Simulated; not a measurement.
# Optical spectrum of Ba2P (model structure), level by level, part 2 of 2

Settings are changed, step by step, from a base run on Ba2P (model structure). The structure is a model built here, which may or may not match a known phase.

DFT, PBE, plane-wave PAW, default files, scalar-relativistic, independent-particle optical response without local fields.

So far. Step 5 (Functional r2SCAN): Against step 3 (now r2SCAN and cutoff 500 eV), the peak absorbance goes from 11.9 % to 10.4 %.

### Step 6. A changed input

In this try the input is made faulty on purpose, to show what that does.

This step: DFT, PBE, plane-wave PAW, default files, scalar-relativistic, independent-particle optical response without local fields.

input.yaml

```yaml
crystal:
  lattice:
    - [4.6181140627, 0.0, 0.0]
    - [2.3090570313, 3.9994040958, 0.0]
    - [0.0, 0.0, 18.4]
  atoms:
    - { symbol: Ba, position: [0.3333333333, 0.3333333333, 0.5924725693] }
    - { symbol: Ba, position: [0.6666666667, 0.6666666667, 0.4075274307] }
    - { symbol: P, position: [0.0, 0.0, 0.5] }
kpoints:
  mp_grid: { grid: [9, 9, 1] }
scf:
  occupations: { method: fermi_dirac, width: 0.05 }
  max_iter: 60
hamiltonian:
  xc: pbe
  pseudopotentials: { kind: paw }
output:
  optics:
    e_range: [0, 15]
    de: 0.05
    sigma: 0.1
    drude_damping: 0.05
    nscf_kmesh: { grid: [15, 15, 1] }
    bands: { spectra_wanted_up_to: 15 }
basis:
  ecutwfc: 60
```

Started as:

```console
> dft run input.yaml --threads 4 --pin off --max-ram 8192MiB --backend cpu --events-out ev --progress --plain --runs-dir out
```

Numbers of over 12 decimals in the logs are rounded to 6 here.

Log:

```text
Warning: basis.ecutwfc = 60 eV is below the records' recommended 420 eV, and the density's cutoff is lower with it unless basis.ecutrho_ratio is high enough to keep the records' density cutoff: compare with a run at a higher cutoff
Warning: basis.ecutrho_ratio 4 (ecutrho = 240 eV, dense FFT grid 12×12×48): the grid does not resolve the core-correction charge of P (measure 1.44 e/Å^2.5), Ba (0.90); warned from 0.08. The energy and each atom's force then go with where the atoms sit on the grid: [figures from the program's tests cut] If this deck is also warned that a cutoff or its ratio is below what is recommended, mend that before anything belo [...]
[...]
Crystal: 3 atoms, lattice volume = 339.843 Å³
Basis set: ecut = 60 eV, 341 PW (Γ)
Bands: 17, of which v1, the nominal top of the filled ones, is band 13 counted from 1 (12 counted from 0)
Symmetry: 12 space group operations
[...]
k-points: 12 of 81
[...]
SCF iter   1: F=—  HF=-12607.032044 eV  |F-HF|=—  |Δ(HF+E_count)|=         —  Δρ=5.17e-2  dr2=8.37e0  ethr=1.77e-3  ⟨swp⟩=9.1  Hψ=1327  notcnv=0
[...]
SCF iter  13: F=-12604.890379 eV  HF=-12604.890379 eV  |F-HF|=1.09e-11  |Δ(HF+E_count)|=  2.73e-11  Δρ=1.98e-8  dr2=4.75e-12  ethr=1.00e-12  ⟨swp⟩=1.1  Hψ=481  notcnv=0
SCF 1 converged in 13 iterations: F = -12604.890379 eV  dr2 = 4.75e-12
[...]
NSCF: frozen V_eff on 27 k-points
output.optics: what the bands over the 95 summed would add to eps1, eps2 and the energy-loss function is held between a lower and an upper bound (1 Lanczos step). eps1, eps2 and their loss function (loss_summed_bands) are given on every row as the summed bands alone make them. Along an axis, on a row where the two bounds hold the loss function to about 1 % of the greater of itself and 0.5 % of |1/eps|, its cell (loss_completed) is given, with the completed eps1 and eps2 that it is formed of (a cell that is left empty reads nan in the table and null in the record). The two bounds hold it so along every axis on all 300 rows up to 15.000 eV. [rest of the remark cut]
SCF converged after 13 iterations
Free energy (F): -12604.890379 eV
[...]
Internal energy: -12604.844297 eV  (E = F + TS)
E sigma→0 (E₀):  -12604.867338 eV
Entropy (-TS):   -0.046082 eV (-15.361 meV/atom)
Fermi energy:    1.380127 eV
[...]
--- Band table (eV; the first three rows and the last of 12) ---
  k-point 0: bands = [... 9 lower, -1.5940, -0.6853, -0.6853, 0.9603, 1.3122, 2.4337, 2.8116, 2.8116]
  k-point 1: bands = [... 9 lower, -1.4553, -0.7857, -0.6389, 1.1454, 1.3513, 2.4466, 2.5427, 2.9592]
  k-point 2: bands = [... 9 lower, -1.2687, -0.9839, -0.6588, 1.3277, 1.5265, 1.8860, 2.6096, 3.0437]
  k-point 11: bands = [... 9 lower, -0.8079, -0.8079, -0.5522, 1.9532, 2.1299, 2.1299, 2.6133, 3.5607]
```

The job ended after 26 s (4 threads of Intel Xeon Platinum 8559C (Emerald Rapids), shared host; peak memory 0.82 GiB; 100 s of CPU time).

The run finished. A setting was moved off its sound value on purpose, so it serves as a test and not as the result.

The fault put into the input: a cutoff far too low (basis = {"ecutwfc": 60}).

The base run's input doesn't have this fault.

The absorbance of the free sheet has structure finer than the step of the table below, so its rows give means over 0.5 eV, whole bins alone (the curve runs from 0.3 to 15 eV). Peaks (eV: height): sound run 3.00: 9.30, 3.90: 8.95, 5.20: 7.43, 5.55: 9.07, 6.20: 11.2, 14.65: 11.9; this run 2.90: 9.14, 3.90: 9.41, 4.85: 7.02, 6.00: 9.97, 6.40: 8.46, 10.40: 3.64.

The runs together. Table of absorbance of the free sheet by photon energy; means over each step:

| photon energy (eV) | sound run (%) | this run (%) |
| --- | --- | --- |
| 1.0 | 0.456 | 0.608 |
| 1.5 | 0.949 | 0.980 |
| 2.0 | 5.02 | 2.90 |
| 2.5 | 7.56 | 6.20 |
| 3.0 | 8.66 | 8.54 |
| 3.5 | 7.06 | 7.04 |
| 4.0 | 7.30 | 7.35 |
| 4.5 | 5.90 | 4.80 |
| 5.0 | 6.57 | 6.34 |
| 5.5 | 7.66 | 4.13 |
| 6.0 | 8.15 | 8.08 |
| 6.5 | 6.87 | 7.14 |
| 7.0 | 4.20 | 5.85 |
| 7.5 | 3.60 | 3.96 |
| 8.0 | 3.14 | 3.43 |
| 8.5 | 2.49 | 2.72 |
| 9.0 | 2.37 | 3.04 |
| 9.5 | 2.12 | 2.73 |
| 10.0 | 1.36 | 2.72 |
| 10.5 | 1.66 | 3.48 |
| 11.0 | 1.49 | 2.44 |
| 11.5 | 2.03 | 1.86 |
| 12.0 | 2.39 | 1.46 |
| 12.5 | 2.03 | 1.37 |
| 13.0 | 1.88 | 1.21 |
| 13.5 | 1.45 | 1.11 |
| 14.0 | 6.12 | 0.968 |
| 14.5 | 10.7 | 1.16 |

### Step 7. Functional LDA

Another local or semilocal functional on the same cell shows how much of the result is the choice of functional.

This step: DFT, LDA, plane-wave PAW, default files, scalar-relativistic, independent-particle optical response without local fields.

Edit input.yaml of step 6 so:

```diff
@@ -13,5 +13,4 @@
   occupations: { method: fermi_dirac, width: 0.05 }
-  max_iter: 60
 hamiltonian:
-  xc: pbe
+  xc: lda
   pseudopotentials: { kind: paw }
@@ -25,3 +24 @@
     bands: { spectra_wanted_up_to: 15 }
-basis:
-  ecutwfc: 60
```

Log:

```text
[...]
Crystal: 3 atoms, lattice volume = 339.843 Å³
Basis set: ecut = 420 eV, 6667 PW (Γ)
Bands: 17, of which v1, the nominal top of the filled ones, is band 13 counted from 1 (12 counted from 0)
[...]
k-points: 12 of 81
[...]
SCF 1 converged in 12 iterations: F = -12287.087204 eV  dr2 = 7.21e-12
[...]
SCF converged after 12 iterations
Free energy (F): -12287.087204 eV
[...]
Fermi energy:    1.037510 eV
[...]
(head of the table of spectra)
# intraband_term = drude
# n_periodic_directions = 3
[...]
# eps1_interband_at_0_completed(xx yy zz) = 28.187766 28.187766 17.294458
# k_sum = mesh_cells
# eps2_relative_error = 0.0008
# drude_weight_relative_error = 0.0066
# eps1_interband_at_0_relative_error = 0.0132
# f_sum_interband_n_eff(xx yy zz) = 23.272452 23.272452 23.823470
# f_sum_interband_n_eff_momentum_only(xx yy zz) = 21.617103 21.617103 22.107656
# fermi_ev = 1.032855
# fermi_mp_grid = 15 15 1
# fermi_mp_shift = 0 0 0
# occupation_method = fermi_dirac
# smearing_width_ev = 5e-2
# drude_damping_ev = 5e-2
[...]
# drude_plasma_energy_ev(xx yy zz) = 1.455218 1.455218 0.025166
# f_sum_intraband_n_eff(xx yy zz) = 0.521938 0.521938 0.000156
# f_sum_n_eff(xx yy zz) = 23.794391 23.794391 23.823626 of n_electrons = 25.000000
```

Run time: 95 s. Hardware: 4 threads; peak memory 2.2 GiB.

Numbers from this step:

```
strongest absorbance peak                           : 14.56 eV
peak absorbance                                     : 11.86 %
spectra valid up to                                 : 16.83 eV
program's estimate of the k-sum error in Im epsilon : 0.08 %
electrons in the f-sum                              : 23.79
```

The absorbance of the free sheet has structure finer than the step of the table below, so its rows give means over 0.5 eV, whole bins alone (the curve runs from 0.3 to 15 eV). Peaks (eV: height): base run 3.00: 9.30, 3.90: 8.95, 5.20: 7.43, 5.55: 9.07, 6.20: 11.2, 14.65: 11.9; functional LDA 2.95: 9.43, 3.85: 8.82, 5.50: 9.00, 6.10: 11.4, 14.55: 11.9.

The runs together. Absorbance of the free sheet against photon energy; means over each step:

| photon energy (eV) | base run (%) | functional LDA (%) |
| --- | --- | --- |
| 1.0 | 0.456 | 0.477 |
| 1.5 | 0.949 | 1.23 |
| 2.0 | 5.02 | 5.70 |
| 2.5 | 7.56 | 7.80 |
| 3.0 | 8.66 | 8.86 |
| 3.5 | 7.06 | 7.31 |
| 4.0 | 7.30 | 7.08 |
| 4.5 | 5.90 | 6.02 |
| 5.0 | 6.57 | 6.56 |
| 5.5 | 7.66 | 7.71 |
| 6.0 | 8.15 | 8.56 |
| 6.5 | 6.87 | 6.15 |
| 7.0 | 4.20 | 3.97 |
| 7.5 | 3.60 | 3.39 |
| 8.0 | 3.14 | 2.99 |
| 8.5 | 2.49 | 2.38 |
| 9.0 | 2.37 | 2.32 |
| 9.5 | 2.12 | 1.96 |
| 10.0 | 1.36 | 1.44 |
| 10.5 | 1.66 | 1.60 |
| 11.0 | 1.49 | 1.48 |
| 11.5 | 2.03 | 2.01 |
| 12.0 | 2.39 | 2.28 |
| 12.5 | 2.03 | 1.95 |
| 13.0 | 1.88 | 1.78 |
| 13.5 | 1.45 | 1.67 |
| 14.0 | 6.12 | 7.23 |
| 14.5 | 10.7 | 10.8 |

### Step 8. Functional PBEsol

The cell stays as it is, so only the potential changes with the functional.

This step: DFT, PBEsol, plane-wave PAW, default files, scalar-relativistic, independent-particle optical response without local fields.

Edit input.yaml of step 7 so:

```diff
@@ -14,3 +14,3 @@
 hamiltonian:
-  xc: lda
+  xc: pbesol
   pseudopotentials: { kind: paw }
```

Log:

```text
[...]
Crystal: 3 atoms, lattice volume = 339.843 Å³
Basis set: ecut = 420 eV, 6667 PW (Γ)
Bands: 17, of which v1, the nominal top of the filled ones, is band 13 counted from 1 (12 counted from 0)
[...]
k-points: 12 of 81
[...]
SCF 1 converged in 13 iterations: F = -12467.281147 eV  dr2 = 7.25e-13
[...]
SCF converged after 13 iterations
Free energy (F): -12467.281147 eV
[...]
Fermi energy:    1.137599 eV
[...]
(head of the table of spectra)
# intraband_term = drude
# n_periodic_directions = 3
[...]
# eps1_interband_at_0_completed(xx yy zz) = 26.673964 26.673964 17.790128
# k_sum = mesh_cells
# eps2_relative_error = 0.0010
# drude_weight_relative_error = 0.0069
# eps1_interband_at_0_relative_error = 0.0142
# f_sum_interband_n_eff(xx yy zz) = 23.293593 23.293593 23.846353
# f_sum_interband_n_eff_momentum_only(xx yy zz) = 21.593570 21.593570 22.087431
# fermi_ev = 1.132661
# fermi_mp_grid = 15 15 1
# fermi_mp_shift = 0 0 0
# occupation_method = fermi_dirac
# smearing_width_ev = 5e-2
# drude_damping_ev = 5e-2
[...]
# drude_plasma_energy_ev(xx yy zz) = 1.455658 1.455658 0.025812
# f_sum_intraband_n_eff(xx yy zz) = 0.522254 0.522254 0.000164
# f_sum_n_eff(xx yy zz) = 23.815847 23.815847 23.846517 of n_electrons = 25.000000
```

Wall time 98 s (4 threads); peak memory 2.2 GiB; 6.2 min of CPU time.

This step gave:

```
strongest absorbance peak                           : 14.57 eV
peak absorbance                                     : 11.61 %
program's estimate of the k-sum error in Im epsilon : 0.1 %
electrons in the f-sum                              : 23.82
```

The absorbance of the free sheet has structure finer than the step of the table below, so its rows give means over 0.25 eV, whole bins alone (the curve runs from 0.3 to 15 eV). Peaks (eV: height): base run 3.000: 9.30, 3.900: 8.95, 5.200: 7.43, 5.550: 9.07, 6.200: 11.2, 14.650: 11.9; functional PBEsol 3.000: 9.13, 3.900: 9.02, 5.550: 9.12, 6.200: 11.2, 14.550: 11.6.

The runs together. Table of absorbance of the free sheet by photon energy; means over each step:

| photon energy (eV) | base run (%) | functional PBEsol (%) |
| --- | --- | --- |
| 0.50 | 2.85 | 3.13 |
| 0.75 | 1.13 | 1.18 |
| 1.00 | 0.355 | 0.373 |
| 1.25 | 0.304 | 0.289 |
| 1.50 | 0.675 | 0.807 |
| 1.75 | 2.59 | 2.89 |
| 2.00 | 5.36 | 5.82 |
| 2.25 | 6.44 | 6.52 |
| 2.50 | 8.07 | 8.02 |
| 2.75 | 7.85 | 8.07 |
| 3.00 | 9.06 | 8.91 |
| 3.25 | 7.99 | 8.04 |
| 3.50 | 7.07 | 7.08 |
| 3.75 | 7.10 | 7.46 |
| 4.00 | 7.70 | 7.45 |
| 4.25 | 6.02 | 6.06 |
| 4.50 | 5.68 | 5.78 |
| 4.75 | 6.43 | 6.54 |
| 5.00 | 6.24 | 6.36 |
| 5.25 | 6.79 | 6.91 |
| 5.50 | 8.00 | 8.22 |
| 5.75 | 7.50 | 7.11 |
| 6.00 | 7.57 | 7.85 |
| 6.25 | 10.0 | 9.97 |
| 6.50 | 6.36 | 6.19 |
| 6.75 | 5.25 | 5.19 |
| 7.00 | 4.00 | 3.95 |
| 7.25 | 3.81 | 3.78 |
| 7.50 | 3.63 | 3.61 |
| 7.75 | 3.21 | 3.10 |
| 8.00 | 3.14 | 3.07 |
| 8.25 | 2.98 | 2.90 |
| 8.50 | 2.41 | 2.37 |
| 8.75 | 2.29 | 2.32 |
| 9.00 | 2.48 | 2.52 |
| 9.25 | 2.17 | 2.29 |
| 9.50 | 2.27 | 2.16 |
| 9.75 | 1.57 | 1.45 |
| 10.00 | 1.30 | 1.35 |
| 10.25 | 1.65 | 1.72 |
| 10.50 | 1.69 | 1.57 |
| 10.75 | 1.50 | 1.48 |
| 11.00 | 1.44 | 1.39 |
| 11.25 | 1.65 | 1.65 |
| 11.50 | 2.10 | 2.08 |
| 11.75 | 2.20 | 2.12 |
| 12.00 | 2.48 | 2.44 |
| 12.25 | 2.23 | 2.12 |
| 12.50 | 1.96 | 1.93 |
| 12.75 | 2.09 | 2.04 |
| 13.00 | 1.82 | 1.75 |
| 13.25 | 1.72 | 1.72 |
| 13.50 | 1.35 | 1.38 |
| 13.75 | 2.24 | 3.75 |
| 14.00 | 6.92 | 7.30 |
| 14.25 | 8.33 | 9.21 |
| 14.50 | 11.1 | 11.2 |
| 14.75 | 10.2 | 8.99 |

Against step 3 (now PBEsol), the peak absorbance goes from 11.9 % to 11.6 %.

### Step 9. Outcome

* strongest absorbance peak: 14.6 eV
* peak absorbance: 11.9 %

What this shows: In the base run the highest peak of the absorbance, the carriers’ rise at the lowest energies apart, is 11.9 % of normally incident light, at 14.63 eV (E ∥ x, up to 15 eV). In the base run ε includes the program's bounded estimate of what the bands above those summed add. The carriers' damping of 0.05 eV is typed, not computed; it shapes the response at the lowest energies. Spin-orbit coupling is left out of the base run although heavy atoms are present. In the base run the cell is 18.4 Å high, and the in-plane polarisability is (ε − 1) times that height over 4π; a run in another cell uses its own height. The Fermi-Dirac width of 0.05 eV acts as an electron temperature of 580 K in the carriers' term. Besides steps told in other documents, this task had 1 step that ran out of time; those not told in a step above aren't shown.

[Logs are printed without paths, hosts, clocks, repeated set-up lines and the standing remarks that a program may print on its own settings, such as how far it seeks lower states.]

[Hosts, paths, dates, database ids (printed as entryN), source tags and the programs' standing remarks are cut or masked in the printed files.]
